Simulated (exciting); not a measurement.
The Ba L₃ edge of atom 1 in Ba2ZrO4, space group I4/mmm, with 1 O at 2.45 Å, 4 O at 2.91 Å and 4 O at 2.99 Å (9-fold, site symmetry 4mm), was computed at 2 levels: exchange and screened direct term (singlet BSE) and independent particles. Common settings: exciting, all-electron LAPW+lo, LDA, 2×2×3 shifted k points, 70 conduction bands, |G+q| up to 3 bohr⁻¹ (2 in the exchange term), full RPA screening with nempty = 103, Lorentzian half width 1.66 eV.

Energy from the Kohn–Sham onset, core level to the lowest empty state found on the meshes used; all runs on one relative scale:

```csv
E (eV),run 1,run 2
-11.0,0.05,0.03
-10.5,0.06,0.03
-10.0,0.06,0.03
-9.5,0.07,0.04
-9.0,0.07,0.04
-8.5,0.08,0.04
-8.0,0.09,0.04
-7.5,0.09,0.05
-7.0,0.11,0.05
-6.5,0.12,0.05
-6.0,0.13,0.06
-5.5,0.15,0.06
-5.0,0.17,0.07
-4.5,0.20,0.07
-4.0,0.23,0.08
-3.5,0.28,0.09
-3.0,0.33,0.10
-2.5,0.41,0.11
-2.0,0.52,0.13
-1.5,0.66,0.15
-1.0,0.86,0.17
-0.5,1.12,0.21
0.0,1.40,0.25
0.5,1.67,0.30
1.0,1.86,0.37
1.5,1.94,0.45
2.0,1.88,0.55
2.5,1.71,0.68
3.0,1.51,0.82
3.5,1.33,0.98
4.0,1.16,1.14
4.5,1.03,1.28
5.0,0.92,1.39
5.5,0.83,1.44
6.0,0.75,1.43
6.5,0.69,1.36
7.0,0.64,1.26
7.5,0.59,1.16
8.0,0.55,1.06
8.5,0.51,0.97
9.0,0.48,0.88
9.5,0.46,0.79
10.0,0.46,0.72
10.5,0.47,0.67
11.0,0.48,0.63
11.5,0.49,0.62
12.0,0.50,0.61
12.5,0.50,0.61
13.0,0.51,0.62
13.5,0.51,0.62
14.0,0.51,0.62
14.5,0.51,0.63
15.0,0.51,0.64
15.5,0.51,0.64
16.0,0.51,0.63
16.5,0.52,0.63
17.0,0.53,0.63
17.5,0.54,0.63
18.0,0.55,0.64
18.5,0.56,0.65
19.0,0.56,0.67
19.5,0.57,0.68
20.0,0.56,0.70
20.5,0.54,0.72
21.0,0.52,0.73
21.5,0.50,0.74
22.0,0.47,0.73
22.5,0.45,0.72
23.0,0.43,0.70
23.5,0.41,0.68
24.0,0.39,0.66
```

Which run is which, and why?

Run 1: exchange and screened direct term (singlet BSE); highest local maximum in the window at 1.5 eV. Run 2: independent particles; highest local maximum in the window at 5.6 eV. The attractive direct term pulls weight down: the curves pass 0.29 at -3.3 and 0.4 eV in the order of the runs. Fine structure above the first lines is partly noise of the 12-point mesh.

Measured cost of this study's runs, whether or not they are used above (exciting, LDA, LAPW, Ba2ZrO4, 7 atoms), on shared hosts:

| run | k-mesh | empty bands | hardware | runs | wall time |
| --- | --- | --- | --- | --- | --- |
| SCF | 3×3×4 | – | 4 MPI ranks of Arm Neoverse V1 | 2 | 2.7 to 2.9 min each |
| core-level BSE | 2×2×3 | 70 | 4 MPI ranks of Arm Neoverse V1 | 1 | 21 min |
| independent-particle core spectrum, from stored matrix elements | 2×2×3 | 70 | 4 threads of Arm Neoverse V1 | 1 | 3 s |
| core-level BSE without the direct term, from stored matrix elements | 2×2×3 | 70 | 4 threads of Arm Neoverse V1 | 1 | 21 s |

Each time is that of one step. Some steps read the files of earlier runs, which need not all be listed here.

[Banner, clock and machine lines of the logs are left out without a mark of their own.]

[Logs are printed without paths, hosts, clocks, repeated set-up lines and the standing remarks that a program may print on its own settings, such as how far it seeks lower states.]

[Hosts, paths, dates, database ids (printed as entryN), source tags and the programs' standing remarks are cut or masked in the printed files.]
